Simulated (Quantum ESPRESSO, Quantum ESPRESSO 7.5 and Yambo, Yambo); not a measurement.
**PbSe (Clausthalite): a self-consistent loop beyond G0W0, cycle by cycle**

Aim: iterate the self-energy on PbSe (Clausthalite) and follow the gap from cycle to cycle.

Main program and level: Quantum ESPRESSO 7.5 and Yambo 5.3.0; PBE and many-body steps on it, plane waves.

## (1) The structure

It takes space group Fm-3m (No. 225, cubic). The conventional cell has a = 6.121 Å, b = 6.121 Å, c = 6.121 Å, α = 90.00°, β = 90.00°, γ = 90.00°. Nearest to Pb lie 6 Se at 3.06 Å. Nearest to Se lie 6 Pb at 3.06 Å. Farther neighbours and most contacts between anions are not listed.

The cell and positions come from the Crystallography Open Database and are kept as given unless a step says otherwise. Spin-orbit coupling is left out unless a step names it.

## (2) Empty states on the mesh, 4×4×4 mesh, 107 bands

This step: Quantum ESPRESSO 7.5; DFT, PBE, plane waves, norm-conserving pseudopotentials.

The sums over transitions need many empty states on a uniform mesh; this step solves for them.

Input file pw.in:

```
&control
  calculation = 'nscf'
  prefix = 'x'
  outdir = 'o'
  pseudo_dir = 'pseudo'
/
&system
  ibrav = 0
  nat = 2
  ntyp = 2
  ecutwfc = 104.0
  nbnd = 107
  force_symmorphic = .true.
/
&electrons
  conv_thr = 1e-9
  electron_maxstep = 80
  diago_full_acc = .true.
  diago_thr_init = 5e-6
/
ATOMIC_SPECIES
  Pb 207.2 Pb.upf
  Se 78.971 Se.upf
CELL_PARAMETERS angstrom
  -0.0000000000 3.0606500000 3.0606500000
  3.0606500000 -0.0000000000 3.0606500000
  3.0606500000 3.0606500000 -0.0000000000
ATOMIC_POSITIONS crystal
  Pb 0.0000000000 0.0000000000 0.0000000000
  Se 0.5000000000 0.5000000000 0.5000000000
K_POINTS automatic
  4 4 4 0 0 0
```

On the command line:

```sh
$ OMP_NUM_THREADS=1 mpirun -n 4 pw.x -nk 4 -in pw.in > pw.out
```

Output:

```text
Program PWSCF v.7.5 starts

     This program is part of the open-source Quantum ESPRESSO suite
     for quantum simulation of materials; please cite
         "P. Giannozzi et al., J. Phys.:Condens. Matter 21 395502 (2009);
         "P. Giannozzi et al., J. Phys.:Condens. Matter 29 465901 (2017);
         "P. Giannozzi et al., J. Chem. Phys. 152 154105 (2020);
     in publications or presentations arising from this work. More details at

     Atomic positions and unit cell read from directory:
     o/x.save/

     Message from routine setup:
[...]
-196.7043-136.1826-136.1826-136.1826-128.8480 -70.5360 -70.5359 -70.5359
[...]
65.8415  66.1852  67.2631  67.2631  69.1512  69.1512  70.7849  71.0787
    71.0787  71.6820  72.8257  73.3405  73.9001  73.9001  73.9739  74.8332
    74.8332  76.8727  76.8727

          k = 0.3536 0.0000 0.0000 (  6971 PWs)   bands (ev):

     [... further k-points ...]

     highest occupied, lowest unoccupied level (ev):    10.8961   11.1937

     XML data file, pseudopotentials, collected wavefunctions

=------------------------------------------------------------------------------=
   JOB DONE.
=------------------------------------------------------------------------------=
```

It took 14 s on 4 MPI ranks of Arm Neoverse V1, shared host; peak memory 0.49 GiB.

This step gave:

```yaml
gap: 0.2975 eV
k_of_the_valence_top: 0, 0, -0.5
k_of_the_conduction_bottom: 0, 0, -0.5
least_direct_gap: 0.2975 eV
k_points_computed: 8
lowest_point_of_the_top_converged_band_above_the_valence_top: 65.0102 eV
```

On this mesh the gap is 0.298 eV.

The density comes from a self-consistent run that is not shown.

## (3) Conversion and set-up

This step: Yambo 5.3.0; conversion and set-up on PBE, plane waves, norm-conserving pseudopotentials.

The states are converted to the many-body program's format and the q mesh is built.

On the command line:

```sh
$ (cd o/x.save; p2y > p2y.log; mv SAVE ../..); yambo > setup.log
```

Output:

```text
 Yambo, version 5.3.0

 [02] CORE Variables Setup
 =========================

  [02.01] Unit cells
  ==================

  Cell kind             :  FCC
  Atoms in the cell     :  Pb  Se
  number of Pb atoms    :  1
  number of Se atoms    :  1

  List of atomic masses
  Mass of Pb    :  207.2000
  Mass of Se    :  78.97100

  List of atomic coordinates    : [cc]
  Pb1       :  0.000000  0.000000  0.000000  order 1
  Se1       :  5.783790  5.783790  5.783790  order 2

  Alat factors          :  5.783790  5.783790  5.783790 [a.u.]
  Direct lattice volume :  386.9614 [a.u.]
[...]
==========================================

 IBZ Q-points                                      :   8
 BZ  Q-points                                      :   64

 K/Q-points units:
 rlu = crystal or reduced units; cc = cartesian coordinates; iku = interal k-units

 Q [1]          [rlu]:  0.000000  0.000000  0.000000
 Q [2]          [rlu]: -0.51579E-17 -0.51579E-17  0.25000
 Q [3]          [rlu]:  0.10316E-16  0.10316E-16 -0.50000
[...]
Q [7]          [rlu]: -0.18607E-16 -0.50000     -0.50000
 Q [8]          [rlu]:  0.250000 -0.500000 -0.250000

  [03.01] X indexes
  =================

   [03.01.01] Sigma indexes
   ========================

 [06] Game Over & Game summary
```

Hardware: 1 MPI rank.

## (4) G0W0

Now the one-shot GW correction: screening in the RPA, then the self-energy of the levels asked for.

This step: G0W0 on PBE, plane waves, norm-conserving pseudopotentials.

Input file gw1.in:

```
HF_and_locXC
gw0
dyson
ppa
em1d
rim_cut
RandQpts= 1000000
RandGvec= 1 RL
EXXRLvcs= 104 Ry
VXCRLvcs= 416 Ry
Chimod= "HARTREE"
% BndsRnXp
 1 | 107 |
%
NGsBlkXp= 11 Ry
% LongDrXp
 1 | 1 | 1 |
%
% GbndRnge
 1 | 107 |
%
DysSolver= "n"
ExtendOut
PPAPntXp= 27.21138 eV
% QPkrange
 1 | 8 | 20 | 27 |
%
```

On the command line:

```sh
$ OMP_NUM_THREADS=1 mpirun -n 4 yambo -F gw1.in -J gw1 -C gw1 > gw1.log
```

Output:

```text
 Yambo, version 5.3.0

 [02] CORE Variables Setup
 =========================

  [... cell, symmetries and grids as in the set-up ...]

  [02.05] Energies & Occupations
  ==============================

  [X] === General ===
  [X] Electronic Temperature                        :  0.000000  0.000000 [eV K]
  [X] Bosonic    Temperature                        :  0.000000  0.000000 [eV K]
  [X] Finite Temperature mode                       : no
  [X] El. density                                   :  0.80221E+24 [cm-3]
  [X] Fermi Level                                   :  10.89615 [eV]

  [X] === Gaps and Widths ===
  [X] Conduction Band Min                           :  0.297510 [eV]
  [X] Valence Band Max                              :  0.000000 [eV]
  [X] Filled Bands                                  :  23
  [X] Empty Bands                                   :   24  107
  [X] Direct Gap                                    :  0.297510 [eV]
  [X] Direct Gap localized at k                     :  3
  [X] Indirect Gap                                  :  0.297510 [eV]
  [X] Indirect Gap between kpts                     :  3  3
  [X] Last valence band width                       :  3.231584 [eV]
  [X] 1st conduction band width                     :  4.417137 [eV]

 [03] Transferred momenta grid and indexing
 ==========================================

 IBZ Q-points                                      :   8
 BZ  Q-points                                      :   64

 K/Q-points units:
 rlu = crystal or reduced units; cc = cartesian coordinates; iku = interal k-units

 Q [1]          [rlu]:  0.000000  0.000000  0.000000
 Q [2]          [rlu]: -0.51579E-17 -0.51579E-17  0.25000
 Q [3]          [rlu]:  0.10316E-16  0.10316E-16 -0.50000
 Q [4]          [rlu]:  0.93036E-17  0.25000      0.25000
 Q [5]          [rlu]:  0.22598E-16  0.25000      0.50000
 Q [6]          [rlu]:  0.10316E-16  0.25000     -0.25000
 Q [7]          [rlu]: -0.18607E-16 -0.50000     -0.50000
 Q [8]          [rlu]:  0.250000 -0.500000 -0.250000

 [04] Coloumb potential Random Integration (RIM)
 ===============================================

  [04.01] RIM initialization
  ==========================

  * Diagonal components only detected *

  8 x (sBL volume)        :  0.080128 [a.u.]
  sBZ random points       :  1000000
  Points outside the sBZ  :   7987327
  RL volume               :  0.641021 [a.u.]
  Integrated volume       :  0.642038 [a.u.]

  [04.02] RIM integrals
  =====================

  Gamma point sphere radius             :  0.078201 [a.u.]
  Points outside the sphere             :   799513
  [Int_sBZ(q=0) 1/q^2]*(Vol_sBZ)^(-1/3) =:  7.764325
                                 should be <:  7.795600

  Summary of Coulomb integrals for non-metallic bands |Q|[au] RIM/Bare

  Q [1] 0.100000E-4 0.995988 * Q [2] 0.235200 1.066323
  Q [4] 0.271586 1.065367 * Q [6] 0.384081 1.027419
  Q [5] 0.450374 1.020609 * Q [3] 0.470401 1.018019
  Q [7] 0.543172 1.014680 * Q [8] 0.607285 1.011727

 [05] Dipoles
 ============

  [05.01] Setup: observables and procedures
  =========================================

 [06] Dynamic Dielectric Matrix (PPA)
 ====================================

 [WR./gw1//ndb.pp]---------------------------------------------------------------
  Brillouin Zone Q/K grids (IBZ/BZ)                :    8   64    8   64
  RL vectors                                       :   8099 [WF]
  Coulomb cutoff potential                         : none
  Electronic Temperature                           :  0.000000 [K]
  Bosonic    Temperature                           :  0.000000 [K]
  PPA    diel. fun.  energies                      : Perdew, Burke & Ernzerhof(X)+Perdew, Burke & Ernzerhof(C)
  wavefunctions                                    : Perdew, Burke & Ernzerhof(X)+Perdew, Burke & Ernzerhof(C)
  Global Gauge                                     : length
  X matrix size                                    :  283
  X band range                                     :    1  107
  X e/h energy range                               : -1.000000 -1.000000 [eV]
  X Time ordering                                  : R
  X Hxc Kernel                                     : HARTREE
  X Drude frequency                                :  0.000000  0.000000
  X poles                                          :  100.0000 [o/o]
  RL vectors in the sum                            :   8099
  [r,Vnl] included                                 : yes
  Field direction                                  :  0.577350E-5  0.577350E-5  0.577350E-5
  BZ energy Double Grid                            : no
  BZ energy DbGd points                            : 0
  BZ Q point size factor                           : -1.000000
  X Optical Averaged directions                    : none

 [07] Local Exchange-Correlation + Non-Local Fock
 ================================================

 [VXC] Plane waves :   55369
 [EXS] Plane waves :   6975

 QP @ state[ 1 ] K range:   1   8
 QP @ state[ 1 ] b range:  20  27

 [xc] Functional : Perdew, Burke & Ernzerhof(X)+Perdew, Burke & Ernzerhof(C)
 [xc] LIBXC used to calculate xc functional
  PP Number of Atomic Species                      :  2
  NLCC RL compoments                               :   55369
  PP Number of Atomic Species                      :  2
  NLCC RL compoments                               :   55369

 [xc] E_xc :  -41.15683 [Ha]
      E_xc :  -82.31366 [Ry]

  Local XC kind (lXC) : Perdew, Burke & Ernzerhof(X)+Perdew, Burke & Ernzerhof(C)
  Non-Local XC kind (nlXC) : Hartree-Fock

  Corrections @ K [1] :  [eV]
 <20|nlXC|20> = -18.24513 -0.80454E-19 <20|lXC|20> = -15.31358  0.18875E-15
 <21|nlXC|21> = -15.88484  0.44069E-17 <21|lXC|21> = -13.40212  0.23602E-15
 <22|nlXC|22> = -15.88489 -0.72744E-18 <22|lXC|22> = -13.40212 -0.18882E-15
 <23|nlXC|23> = -15.88488 -0.85795E-17 <23|lXC|23> = -13.40212  0.94412E-16
 <24|nlXC|24> = -7.263871  0.53560E-18 <24|lXC|24> = -12.07268  0.24894E-22
 <25|nlXC|25> = -7.263923 -0.36584E-17 <25|lXC|25> = -12.07267 -0.14161E-15
[...]
Corrections @ K [2] :  [eV]
[...]
Corrections @ K [3] :  [eV]
[...]
Corrections @ K [4] :  [eV]
[...]
Corrections @ K [5] :  [eV]
[...]
[... 2 further k-points ...]
  Corrections @ K [8] :  [eV]
[...]
<25|nlXC|25> = -7.379429  0.13381E-17 <25|lXC|25> = -11.99956 -0.64912E-16
 <26|nlXC|26> = -7.378890  0.55657E-18 <26|lXC|26> = -11.99956 -0.94408E-16
 <27|nlXC|27> = -5.635742  0.20920E-19 <27|lXC|27> = -10.83114 -0.58939E-17

  [07.01] Hartree-Fock occupations report
  =======================================

  [Hartree-Fock] === General ===
  [Hartree-Fock] Electronic Temperature             :  0.000000  0.000000 [eV K]
  [Hartree-Fock] Bosonic    Temperature             :  0.000000  0.000000 [eV K]
  [Hartree-Fock] Finite Temperature mode            : no
  [Hartree-Fock] El. density                        :  0.80221E+24 [cm-3]
  [Hartree-Fock] Fermi Level                        :  10.89615 [eV]

  [Hartree-Fock] === Gaps and Widths ===
  [Hartree-Fock] Conduction Band Min                :  3.394407 [eV]
  [Hartree-Fock] Valence Band Max                   : -0.963574 [eV]
  [Hartree-Fock] Filled Bands                       :  23
  [Hartree-Fock] Empty Bands                        :   24  107
  [Hartree-Fock] Direct Gap                         :  4.357982 [eV]
  [Hartree-Fock] Direct Gap localized at k          :  3
  [Hartree-Fock] Indirect Gap                       :  4.357982 [eV]
  [Hartree-Fock] Indirect Gap between kpts          :  3  3
  [Hartree-Fock] Last valence band width            :  5.278221 [eV]
  [Hartree-Fock] 1st conduction band width          :  6.129045 [eV]

 [08] Dyson equation: Newton solver
 ==================================

  [08.01] G0W0 (W PPA)
  ====================

  [  GW  ] Bands range     :    1  107
  [GW/PPA] G damping       :  0.100000 [eV]

  QP @ state[ 1 ] K range:   1   8
  QP @ state[ 1 ] b range:  20  27

   Sc/G bands                                       :    1  107
   Sc/G damping                                     :  0.100000 ev
   Sc bands terminator                              : no
   Sx RL components                                 :   6975

   QP @ state[ 1 ] K range                          :   1   8
   QP @ state[ 1 ] b range                          :  20  27
   GF energies kind                                 : Perdew, Burke & Ernzerhof(X)+Perdew, Burke & Ernzerhof(C)
   GF WF`s kind                                     : Perdew, Burke & Ernzerhof(X)+Perdew, Burke & Ernzerhof(C)
   Xs energies kind                                 : Perdew, Burke & Ernzerhof(X)+Perdew, Burke & Ernzerhof(C)
   Xs WF`s kind                                     : Perdew, Burke & Ernzerhof(X)+Perdew, Burke & Ernzerhof(C)

 [11] Game Over & Game summary
```

Numbers from this step:

- G0W0 gap on the mesh: 0.3212 eV
- starting gap on the mesh: 0.2975 eV
- k of the valence top: 0, 0, -0.5
- k of the conduction bottom: 0, 0, -0.5
- least direct G0W0 gap on the computed points: 0.3212 eV
- Z at the valence top: 0.7952
- Z at the conduction bottom: 0.8093

The gap on the mesh goes from 0.30 eV to 0.32 eV, a correction of +0.02 eV.

## (5) evGW0, cycle 1

This step: evGW0 on PBE, plane waves, norm-conserving pseudopotentials.

gw2.in, as its differences from gw1.in of step 4:

```diff
@@ -27 +27,2 @@
 %
+GfnQPdb= "E < ./gw1/ndb.QP"
```

On the command line:

```sh
$ OMP_NUM_THREADS=1 mpirun -n 4 yambo -F gw2.in -J gw2,gw1_W -C gw2 > gw2.log
```

Output:

```text
 Yambo, version 5.3.0

 [02] CORE Variables Setup
 =========================

  [... cell, symmetries and grids as in the set-up ...]

  [02.05] Energies & Occupations
  ==============================

  [X] === General ===
  [X] Electronic Temperature                        :  0.000000  0.000000 [eV K]
  [X] Bosonic    Temperature                        :  0.000000  0.000000 [eV K]
  [X] Finite Temperature mode                       : no
  [X] El. density                                   :  0.80221E+24 [cm-3]
  [X] Fermi Level                                   :  10.89615 [eV]

  [X] === Gaps and Widths ===
  [X] Conduction Band Min                           :  0.297510 [eV]
  [X] Valence Band Max                              :  0.000000 [eV]
  [X] Filled Bands                                  :  23
  [X] Empty Bands                                   :   24  107
  [X] Direct Gap                                    :  0.297510 [eV]
  [X] Direct Gap localized at k                     :  3
  [X] Indirect Gap                                  :  0.297510 [eV]
  [X] Indirect Gap between kpts                     :  3  3
  [X] Last valence band width                       :  3.231584 [eV]
  [X] 1st conduction band width                     :  4.417137 [eV]

 [03] Transferred momenta grid and indexing
 ==========================================

 IBZ Q-points                                      :   8
 BZ  Q-points                                      :   64

 K/Q-points units:
 rlu = crystal or reduced units; cc = cartesian coordinates; iku = interal k-units

 Q [1]          [rlu]:  0.000000  0.000000  0.000000
 Q [2]          [rlu]: -0.51579E-17 -0.51579E-17  0.25000
 Q [3]          [rlu]:  0.10316E-16  0.10316E-16 -0.50000
[...]
[G+QP] Indirect Gap                               :  0.321168 [eV]
  [G+QP] Indirect Gap between kpts                  :  3  3
  [G+QP] Last valence band width                    :  3.591908 [eV]
  [G+QP] 1st conduction band width                  :  4.762602 [eV]

  [coarse-grid] Minimum Bare Gap        [ev]:  0.297510
  [coarse-grid] Minimum Gap Correction  [ev]:  0.023658

  Eqp @ K [1]
  -212.5837 -150.6645 -150.6645 -150.6645 -143.1605  -83.5020  -83.5020  -83.5020
  -48.52989 -48.52989 -48.52791 -48.52791 -48.52791 -17.41882 -17.41882 -17.41882
  -17.41484 -17.41484 -14.09805  -6.47185  -2.11169  -2.11170  -2.11170   5.08377
[...]
Eqp @ K [2]
[...]
Eqp @ K [3]
[...]
Eqp @ K [4]
[...]
Eqp @ K [5]
[...]
[... 2 further k-points ...]
  Eqp @ K [8]
[...]
13.93193  16.27414  16.88076  17.94108  18.56865  18.56865  20.36016  20.63205
   21.50293  21.79738  21.79738  23.40541  23.40541  23.75040  26.05525  26.05525

 [07] Dipoles
 ============

  [07.01] Setup: observables and procedures
  =========================================

 [08] Dynamic Dielectric Matrix (PPA)
 ====================================

   Sc/G bands                                       :    1  107
   Sc/G damping                                     :  0.100000 ev
   Sc bands terminator                              : no
   Sx RL components                                 :   6975

   QP @ state[ 1 ] K range                          :   1   8
   QP @ state[ 1 ] b range                          :  20  27
   GF energies kind                                 : Perdew, Burke & Ernzerhof(X)+Perdew, Burke & Ernzerhof(C)+ E < ./gw1/ndb.QP + @E Fit
   GF WF`s kind                                     : Perdew, Burke & Ernzerhof(X)+Perdew, Burke & Ernzerhof(C)
   Xs energies kind                                 : Perdew, Burke & Ernzerhof(X)+Perdew, Burke & Ernzerhof(C)
   Xs WF`s kind                                     : Perdew, Burke & Ernzerhof(X)+Perdew, Burke & Ernzerhof(C)

 [13] Game Over & Game summary
```

This step gave:

* quasiparticle gap on the mesh: 0.3360 eV
* gap of the density functional on the mesh: 0.2975 eV
* k of the valence top: 0, 0, -0.5
* k of the conduction bottom: 0, 0, -0.5
* least direct quasiparticle gap on the computed points: 0.3360 eV
* Z at the valence top: 0.7976
* Z at the conduction bottom: 0.8116

Against G0W0 in Yambo (4×4×4 mesh, 107 bands, screening to 149.7 eV, Godby-Needs plasmon pole), the gap moves by +0.015 eV.

The program's own table gives 0.340 eV, which is too large where the input levels are shifted: this version takes Σc at the unshifted level E₀, yet steps from the shifted one. The value above is the Newton step from E₀, E₀ + Z(Σc + Σx − Vxc), rebuilt from the printed columns.

## (6) evGW0, cycle 2

The corrected levels of the last cycle go back in.

gw3.in, as its differences from gw2.in of step 5:

```diff
@@ -27,2 +27,2 @@
 %
-GfnQPdb= "E < ./gw1/ndb.QP"
+GfnQPdb= "E < ./gw2_fix/ndb.QP"
```

On the command line:

```sh
$ OMP_NUM_THREADS=1 mpirun -n 4 yambo -F gw3.in -J gw3,gw1_W -C gw3 > gw3.log
```

Output:

```text
 Yambo, version 5.3.0

 [02] CORE Variables Setup
 =========================

  [... cell, symmetries and grids as in the set-up ...]

  [02.05] Energies & Occupations
  ==============================

  [X] === General ===
  [X] Electronic Temperature                        :  0.000000  0.000000 [eV K]
  [X] Bosonic    Temperature                        :  0.000000  0.000000 [eV K]
  [X] Finite Temperature mode                       : no
  [X] El. density                                   :  0.80221E+24 [cm-3]
[...]
Sx RL components                                 :   6975

   QP @ state[ 1 ] K range                          :   1   8
   QP @ state[ 1 ] b range                          :  20  27
   GF energies kind                                 : Perdew, Burke & Ernzerhof(X)+Perdew, Burke & Ernzerhof(C)+ E < ./gw1/ndb.QP + @E Fit+ E < ./gw2_fix/
   GF WF`s kind                                     : Perdew, Burke & Ernzerhof(X)+Perdew, Burke & Ernzerhof(C)
   Xs energies kind                                 : Perdew, Burke & Ernzerhof(X)+Perdew, Burke & Ernzerhof(C)
   Xs WF`s kind                                     : Perdew, Burke & Ernzerhof(X)+Perdew, Burke & Ernzerhof(C)

 [13] Game Over & Game summary
```

This step gave:

| Property | Result |
| --- | --- |
| quasiparticle gap on the mesh | 0.3384 eV |
| gap of the density functional on the mesh | 0.2975 eV |
| k of the valence top | 0, 0, -0.5 |
| k of the conduction bottom | 0, 0, -0.5 |
| least direct quasiparticle gap on the computed points | 0.3384 eV |

Against the cycle before, the gap moves by +0.002 eV.

The program's own table gives 0.346 eV, which is too large where the input levels are shifted: this version takes Σc at the unshifted level E₀, yet steps from the shifted one. The value above is the Newton step from E₀, E₀ + Z(Σc + Σx − Vxc), rebuilt from the printed columns.

(Part 1 of 2 ends here.)

[Paths, hosts, dates, memory and timing lines, banners, echoed tables and standing remarks are left out of the program output.]

[Logs are printed without paths, hosts, clocks, repeated set-up lines and the standing remarks that a program may print on its own settings, such as how far it seeks lower states.]

[Runs of the session that timed out or met a known fault of the program may be left out.]

[Hosts, paths, dates, database ids (printed as entryN), source tags and the programs' standing remarks are cut or masked in the printed files.]
